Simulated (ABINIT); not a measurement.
# BAs (F-43m): G0W0 in ABINIT against the exchange cutoff, part 2 of 2

Aim: move the exchange cutoff of a G0W0 run on BAs (F-43m) over a wide range.

ABINIT 10.8.3; PBE and many-body steps on it, plane waves. Known limits of the many-body steps: not at the basis limit; exchange with frozen shells missing; no spin-orbit coupling.

So far. Step 2 (Screening, 6×6×6 mesh, 70 bands, screening to 195.9 eV): Local fields lower ε∞ by 9 %.

## Step 5: 15.2 Ha

Level of this step: G0W0 on PBE, plane waves, norm-conserving pseudopotentials (ABINIT).

The self-energy is evaluated for the states that the input lists, and the levels follow from it, in one-shot runs by the linearised quasiparticle equation.

File run.abi:

```
acell 3*1.0 Angstrom
rprim 
  -0.000000000000 2.388500000000 2.388500000000
  2.388500000000 -0.000000000000 2.388500000000
  2.388500000000 2.388500000000 -0.000000000000
ntypat 2
znucl 5 33
natom 2
typat 1 2
xred 
  0.000000000000 0.000000000000 0.000000000000
  0.250000000000 0.250000000000 0.250000000000
pp_dirpath "pseudos"
pseudos "B.upf, As.upf"
ecut 38
ngkpt 6 6 6
nshiftk 1
shiftk 0 0 0
kptopt 1
chksymbreak 0
istwfk *1
occopt 1
irdwfk 1
optdriver 4
nband 70
gwcalctyp 0
ecutsigx 15.2
symsigma 1
nkptgw 2
kptgw 
  0.0000000000 0.0000000000 0.0000000000
  0.3333333333 0.3333333333 0.0000000000
bdgw 
  7 12
  8 11
ecuteps 7.2
irdscr 1
ppmodel 1
indata_prefix "in"
outdata_prefix "out"
tmpdata_prefix "tmp"
```

Command:

```bash
$ OMP_NUM_THREADS=1 mpirun -n 4 abinit run.abi > log
```

What it wrote:

```text
.Version 10.8.3 of ABINIT. v10.8.2 released Aug 2026.

 Symmetries : space group F-4 3 m (#216); Bravais cF (face-center cubic)
[... echo of the input left out ...]
== DATASET  1 ==================================================================
-   mpi_nproc: 4, omp_nthreads: 1 (-1 if OMP is not activated)

--- !DatasetInfo
iteration_state: {dtset: 1, }
dimensions: {natom: 2, nkpt: 16, mband: 70, nsppol: 1, nspinor: 1, nspden: 1, mpw: 2085, }
cutoff_energies: {ecut:  38.0, pawecutdg:  -1.0, }
[...]
Band     E0 <VxcDFT>   SigX SigC(E0)      Z dSigC/dE  Sig(E)    E-E0       E
[...]
10   7.859 -11.353  -7.232  -3.883   0.815  -0.227 -11.160   0.194   8.052
       11   9.721 -10.888  -6.081  -4.500   0.814  -0.228 -10.638   0.250   9.971

== END DATASET(S) ==============================================================
================================================================================

 -outvars: echo values of variables after computation  --------
           etotal      0.0000000000E+00
            nband          70
             nkpt          16
          spgroup         216
 [... the other variables as echoed above ...]

 Calculation completed.
```

The job ended after 10 s (4 MPI ranks of Arm Neoverse V1, shared host; peak memory 0.72 GiB).

This step gave:

```yaml
g0w0_gap_on_the_points_computed: 2.142 eV
starting_gap_on_the_mesh: 1.294 eV
k_of_the_valence_top: 0, 0, 0
k_of_the_conduction_bottom: 0.3333, 0.3333, 0
least_direct_g0w0_gap_on_the_computed_points: 4.086 eV
```

The gap on the mesh goes from 1.29 eV to 2.14 eV, a correction of +0.85 eV.

## Step 6: 26.6 Ha

Changes to run.abi since step 5:

```diff
@@ -26,3 +26,3 @@
 gwcalctyp 0
-ecutsigx 15.2
+ecutsigx 26.6
 symsigma 1
```

What it wrote:

```text
.Version 10.8.3 of ABINIT. v10.8.2 released Aug 2026.

 Symmetries : space group F-4 3 m (#216); Bravais cF (face-center cubic)
[... echo of the input left out ...]
== DATASET  1 ==================================================================
-   mpi_nproc: 4, omp_nthreads: 1 (-1 if OMP is not activated)

--- !DatasetInfo
iteration_state: {dtset: 1, }
dimensions: {natom: 2, nkpt: 16, mband: 70, nsppol: 1, nspinor: 1, nspden: 1, mpw: 2085, }
cutoff_energies: {ecut:  38.0, pawecutdg:  -1.0, }
[...]
Band     E0 <VxcDFT>   SigX SigC(E0)      Z dSigC/dE  Sig(E)    E-E0       E
[...]
10   7.859 -11.353  -7.275  -3.883   0.815  -0.227 -11.194   0.159   8.017
       11   9.721 -10.888  -6.123  -4.500   0.814  -0.228 -10.673   0.215   9.936

== END DATASET(S) ==============================================================
================================================================================

 -outvars: echo values of variables after computation  --------
           etotal      0.0000000000E+00
            nband          70
             nkpt          16
          spgroup         216
 [... the other variables as echoed above ...]

 Calculation completed.
```

Elapsed: 10 s, on 4 MPI ranks; peak memory 0.72 GiB.

Numbers from this step:

| Item | Value |
| --- | --- |
| G0W0 gap on the points computed | 2.143 eV |
| starting gap on the mesh | 1.294 eV |
| k of the valence top | 0, 0, 0 |
| k of the conduction bottom | 0.3333, 0.3333, 0 |
| least direct G0W0 gap on the computed points | 4.084 eV |

Against the run before, the gap moves by +0.001 eV.

## Step 7: 38 Ha

Changes to run.abi since step 6:

```diff
@@ -26,3 +26,3 @@
 gwcalctyp 0
-ecutsigx 26.6
+ecutsigx 38
 symsigma 1
```

What it wrote:

```text
.Version 10.8.3 of ABINIT. v10.8.2 released Aug 2026.

 Symmetries : space group F-4 3 m (#216); Bravais cF (face-center cubic)
[... echo of the input left out ...]
== DATASET  1 ==================================================================
-   mpi_nproc: 4, omp_nthreads: 1 (-1 if OMP is not activated)

--- !DatasetInfo
iteration_state: {dtset: 1, }
dimensions: {natom: 2, nkpt: 16, mband: 70, nsppol: 1, nspinor: 1, nspden: 1, mpw: 2085, }
cutoff_energies: {ecut:  38.0, pawecutdg:  -1.0, }
[...]
Band     E0 <VxcDFT>   SigX SigC(E0)      Z dSigC/dE  Sig(E)    E-E0       E
[...]
10   7.859 -11.353  -7.290  -3.883   0.815  -0.227 -11.206   0.147   8.005
       11   9.721 -10.888  -6.139  -4.500   0.814  -0.228 -10.685   0.203   9.924

== END DATASET(S) ==============================================================
================================================================================

 -outvars: echo values of variables after computation  --------
           etotal      0.0000000000E+00
            nband          70
             nkpt          16
          spgroup         216
 [... the other variables as echoed above ...]

 Calculation completed.
```

Run time: 10 s. Hardware: 4 MPI ranks; peak memory 0.73 GiB; 41 s of CPU time.

This step gave:

```
G0W0 gap on the points computed              : 2.139 eV
starting gap on the mesh                     : 1.294 eV
k of the valence top                         : 0, 0, 0
k of the conduction bottom                   : 0.3333, 0.3333, 0
least direct G0W0 gap on the computed points : 4.085 eV
```

Against the run before, the gap moves by −0.004 eV.

## Step 8: Side by side

Times are wall times on 4 MPI ranks of Arm Neoverse V1, shared host, good to a factor of about two. A run's time includes the screening step that it read.

| run | mesh | bands | screening cutoff (eV) | DFT gap (eV) | gap on the mesh (eV) | direct (eV) | ε∞ used | time |
| --- | --- | --- | --- | --- | --- | --- | --- | --- |
| 3.8 Ha | 6×6×6 | 70 | 195.9 | 1.294 | 2.011 | 4.044 | 10.46 | 56 s |
| 7.6 Ha | 6×6×6 | 70 | 195.9 | 1.294 | 2.124 | 4.094 | 10.46 | 62 s |
| 15.2 Ha | 6×6×6 | 70 | 195.9 | 1.294 | 2.142 | 4.086 | 10.46 | 62 s |
| 26.6 Ha | 6×6×6 | 70 | 195.9 | 1.294 | 2.143 | 4.084 | 10.46 | 63 s |
| 38 Ha | 6×6×6 | 70 | 195.9 | 1.294 | 2.139 | 4.085 | 10.46 | 63 s |

## Step 9: Outcome

```json
{
  "3.8 Ha": "2.011 eV",
  "7.6 Ha": "2.124 eV",
  "15.2 Ha": "2.142 eV",
  "26.6 Ha": "2.143 eV",
  "38 Ha": "2.139 eV",
  "known limits": "not at the basis limit; exchange with frozen shells missing; no spin-orbit coupling"
}
```

What this shows: The setting moved: exchange cutoff. From 3.8 Ha to 38 Ha the gap moves by +0.13 eV. It holds to 0.03 eV from 7.6 Ha on. Bands and screening cutoff are coupled, so a series along one setting does not show full convergence. Below the screening cutoff the correlation part is cut too. Bands and cutoff are finite, so the gap is not at the basis limit. The miss can reach some tenths of an eV and take either sign; the mesh is an error of its own. In the G0W0 runs levels were corrected at 2 k points alone, so a gap called «on the mesh» is the least over those, and an edge elsewhere would be missed. The norm-conserving file of at least one element keeps a d shell over frozen s and p shells of the same row. Exchange with those shells is missing from the self-energy, an error of 0.3 to 0.9 eV in cases checked, whose sign depends on which edge lies on those atoms. The many-body steps are scalar-relativistic: spin-orbit coupling is not in them.

[Paths, hosts, dates, memory and timing lines, banners, echoed tables and standing remarks are left out of the program output.]

[Logs are printed without paths, hosts, clocks, repeated set-up lines and the standing remarks that a program may print on its own settings, such as how far it seeks lower states.]

[Runs of the session that timed out or met a known fault of the program may be left out.]

[Hosts, paths, dates, database ids (printed as entryN), source tags and the programs' standing remarks are cut or masked in the printed files.]

[G0W0 gaps are taken among the corrected bands and points alone; a level outside them can change the order at an edge.]

[Where the unnamed code stands beside ABINIT at settings called matched, ABINIT's density can come from a denser mesh and the files from another edition; pairs whose starting gaps differed by over 0.03 eV were left out, so agreement reads better than it is.]
